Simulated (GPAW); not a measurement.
# BaS (Fm-3m): the S K absorption edge, part 2 of 2

Aim: the near-edge shape at the S K edge of BaS (Fm-3m), and what the core hole does to it.

GPAW 26.7.0; X-ray absorption from dipole matrix elements to empty bands, plane-wave PAW PBE.

So far. Step 7 (Spectrum with HCH, S atom 2): The scaled spectrum changes by 25 % r.m.s. A shift of +0.4 eV leaves 13 %. The highest intensity below 16 eV goes from 3.2 eV (2.16) to 3.6 eV (2.17). Step 8 (Excitation energy, S atom 2): The total-energy difference is 2466.98 eV.

**9. Spectrum with FCH, S atom 2**

A test of how far the result depends on this setting.

Changed against the first core-hole run: k-point spacing of the spectrum to 0.51.

Contents of xas.py:

```python
import numpy as np
from ase import Atoms
from ase.parallel import parprint, paropen
from gpaw import GPAW, PW, FermiDirac, Mixer, MixerDif, setup_paths
from gpaw.test import gen
setup_paths.insert(0, '.')
gen('S', name='fch1s', xcname='PBE', corehole=(1, 0, 1), write_xml=True)
from gpaw.mpi import world
world.barrier()

atoms = Atoms('Ba4S4',
    cell=[[0, 0, 6.3875],
     [6.3875, 0, 0],
     [0, 6.3875, 0]],
    scaled_positions=[[0, 0, 0],
     [0, 0.5, 0.5],
     [0.5, 0.5, 0],
     [0.5, 0, 0.5],
     [0.5, 0.5, 0.5],
     [0.5, 0, 0],
     [0, 0, 0.5],
     [0, 0.5, 0]],
    pbc=True)
atoms.calc = calc = GPAW(legacy_gpaw=True, mode=PW(430, force_complex_dtype=True), xc='PBE', setups={4: 'fch1s'},
    kpts={'size': (3, 3, 3), 'gamma': True}, occupations=FermiDirac(0.02),
    charge=0, mixer=Mixer(0.1, 5, 50), maxiter=150,
    convergence={'density': 0.0001, 'eigenstates': 1e-6}, txt='scf.txt')
energy = atoms.get_potential_energy() + calc.get_reference_energy()
ef = calc.get_fermi_level()
out = dict(energy=energy, fermi=ef, forces=atoms.get_forces().tolist())
parprint(f'all-electron energy {energy:.4f} eV, Fermi level {ef:.4f} eV')
ev = np.array([[calc.get_eigenvalues(k, s) for k in range(len(calc.get_ibz_k_points()))] for s in range(calc.get_number_of_spins())])
out['homo'], out['lumo'], out['counts'] = ev[ev < ef].max(), ev[ev > ef].min(), sorted(set((ev < ef).sum((0, 2)).tolist()))
out['filled'] = (ev[:, 0] < ef).sum(1).tolist()

from ase.units import Ha
from gpaw.xas import dipole_matrix_elements
nb = int(calc.get_number_of_electrons() / 2) + 158
top, nb = nb, nb + 8 + nb // 12
nscf = calc.fixed_density(kpts={'size': (2, 2, 2), 'gamma': True}, nbands=nb,
    convergence={'bands': top, 'eigenstates': 5e-3}, maxiter=60, txt='nscf.txt')
cell = atoms.cell.array
ops = [cell.T @ U.T @ np.linalg.inv(cell.T) for U in nscf.wfs.kd.symmetry.op_scc]
filled = [32]  # bands filled in the ground state, by spin
E = np.arange(-6, 34, 0.1)
fwhm = np.interp(E, [4, 25], [0.9, 3.5])
Y, X, zero, highest = 0, 0, 1e9, 1e9
for spin in range(nscf.get_number_of_spins()):
    wfs = nscf.wfs
    mine = wfs.bd.get_slice()  # this rank's bands
    A = dipole_matrix_elements(wfs.setups[4])
    eps = np.zeros((wfs.kd.nibzkpts, nb))
    d = np.zeros((3, A.shape[1], wfs.kd.nibzkpts, nb), complex)
    for kpt in wfs.kpt_u:
        if kpt.s == spin and 4 in kpt.P_ani:
            eps[kpt.k, mine] = kpt.eps_n * Ha
            d[:, :, kpt.k, mine] = (kpt.weight * wfs.nspins / 2) ** 0.5 * np.inner(A, kpt.P_ani[4])
    world.sum(eps)
    world.sum(d)
    T = np.einsum('amkn,bmkn->abkn', d, d.conj()).real
    T = sum(np.einsum('ai,ijkn,bj->abkn', R, T, R) for R in ops) / len(ops)
    empty = np.ones_like(eps, bool) & (np.arange(nb) >= filled[spin])
    zero, highest = min(zero, eps[empty].min()), min(highest, eps[:, top - 1].min())
    lines = [(eps, T, empty)] if spin == 0 else lines + [(eps, T, empty)]
for eps, T, empty in lines:
    f = np.einsum('aakn->akn', T).reshape(3, -1)
    x = eps.ravel() - zero
    w = np.interp(x, E, fwhm) / 2.35482
    g = np.exp(-0.5 * ((E[:, None] - x) / w) ** 2) / (w * (2 * np.pi) ** 0.5)
    Y = Y + (f * empty.ravel()) @ g.T
    X = X + (f * ~empty.ravel()) @ g.T
out.update(E=E.round(2).tolist(), xas=Y.tolist(), xes=X.tolist(), zero=zero, valid=highest - zero, nk=len(eps), nb=nb)
for i in range(0, len(E), 10):
    parprint(f'{E[i]:7.2f}', *(f'{v:10.3e}' for v in Y[:, i]))
import json
with paropen('out.json', 'w') as f:
    json.dump(out, f)
```

Run with:

```sh
OMP_NUM_THREADS=1 mpirun -n 4 gpaw python xas.py
```

Run time: 16 s. Hardware: 4 MPI ranks of AMD EPYC 9R14 (Zen 4), shared host; peak memory 0.33 GiB; 65 s of CPU time.

These settings depart from the first run's and aren't meant as converged.

Against the first run the r.m.s. difference is 41 %. Another feature, at 5.6 eV (2.75), becomes the highest below 16 eV; the one at 3.2 eV (2.16) is now at 2.8 eV (2.09).

| E (eV) | first run | this run |
| --- | --- | --- |
| -2.0 | 0.00 | 0.00 |
| -0.5 | 0.00 | 0.00 |
| 1.0 | 0.29 | 0.08 |
| 2.5 | 1.73 | 1.62 |
| 4.0 | 1.12 | 0.50 |
| 5.5 | 1.62 | 2.74 |
| 7.0 | 0.80 | 0.56 |
| 8.5 | 0.70 | 0.73 |
| 10.0 | 0.85 | 0.47 |
| 11.5 | 1.17 | 0.37 |
| 13.0 | 0.85 | 1.29 |
| 14.5 | 1.06 | 1.67 |
| 16.0 | 1.16 | 1.25 |
| 17.5 | 0.92 | 0.96 |
| 19.0 | 0.91 | 0.73 |
| 20.5 | 1.21 | 0.93 |
| 22.0 | 1.06 | 0.78 |
| 23.5 | 0.77 | 0.50 |
| 25.0 | 0.69 | 0.85 |
| 26.5 | 0.88 | 1.44 |
| 28.0 | 1.01 | 1.41 |
| 29.5 | 0.93 | 0.86 |

**10. With and without the hole**

Both curves are counted from their own zero, so only the shift of weight within the empty states shows.

```
E (eV)  no hole   FCH
  -2.0     0.00  0.00
  -1.0     0.00  0.00
   0.0     0.02  0.02
   1.0     0.25  0.29
   2.0     0.66  0.98
   3.0     1.01  2.08
   4.0     1.70  1.12
   5.0     0.99  1.52
   6.0     1.46  1.24
   7.0     2.09  0.80
   8.0     1.01  0.65
   9.0     0.76  0.74
  10.0     0.67  0.85
  11.0     0.81  1.16
  12.0     0.94  1.06
  13.0     0.97  0.85
  14.0     1.08  0.95
  15.0     0.99  1.14
  16.0     0.98  1.16
  17.0     1.04  1.02
  18.0     1.00  0.85
  19.0     0.94  0.91
  20.0     1.01  1.13
  21.0     1.13  1.22
  22.0     1.14  1.06
  23.0     1.00  0.85
  24.0     0.84  0.71
  25.0     0.73  0.69
  26.0     0.69  0.80
  27.0     0.71  0.95
  28.0     0.76  1.01
  29.0     0.83  0.96
  30.0     0.90  0.92
```

With each curve scaled to its own mean, the area from −2 to 6 eV with the hole is 6.7 against 5.3, and the centre of weight from −1 to 20 eV moves by -0.2 eV: the hole pulls the absorber's empty states down.

**11. What came out**

| Property | Result |
| --- | --- |
| absorber and edge | S K, atom 2 of the ground-state input (counted from 1) |
| surroundings | 6 Ba at 3.19 Å (octahedral, site symmetry m-3m) |
| highest intensity below 16 eV | 3.2 eV above the zero, height 2.16 |
| photon energy of the zero, with the added terms | 2465.5 eV (raw 2482.4 eV; uncertain by a few eV) |

The S K edge of atom 2, with 6 Ba at 3.19 Å (octahedral, site symmetry m-3m), has its highest intensity of the first 16 eV at 3.2 eV above the zero, near 2469 eV in photon energy (uncertain by a few eV), 2.2 times the mean level of the first 20 eV (Gaussian full width 0.9 eV up to 4 eV, rising linearly to 3.5 eV at 25 eV). With each curve scaled to its own mean, the area from −2 to 6 eV with the hole is 6.7 against 5.3, and the centre of weight from −1 to 20 eV moves by -0.2 eV: the hole pulls the absorber's empty states down. Changing the core hole to XCH alters the shape by 8 % r.m.s., so the result is insensitive to this choice. Changing the core hole from full to half alters the shape by 25 % r.m.s., a modest effect on the whole. The neutral-cell energy with a spin-polarised hole lies +1.5 eV from the charged-cell zero, a gap made of the charged-cell error and of where the added electron settles. The holes are only 6.4 Å apart, so the shape is probably not converged with cell size; no larger cell was run here. The mesh is coarse (0.25 Å⁻¹ between points), so small maxima may be mesh ripples. Lifetime broadening is put in by hand, and intensities beyond about 20 eV depend on it and on the partial waves. The structure is a published determination, not relaxed.

[Logs are printed without paths, hosts, clocks, repeated set-up lines and the standing remarks that a program may print on its own settings, such as how far it seeks lower states.]

[Hosts, paths, dates, database ids (printed as entryN), source tags and the programs' standing remarks are cut or masked in the printed files.]

[Lists of maxima count a maximum above −3 eV only where it reaches 4 % of the highest in the window and stands out from its surroundings by 2 % of it (1.5 % where it reaches 55 %); shoulders and weaker maxima are passed over, and of the rest the first, up to two pre-edge ones and the few strongest are named.]
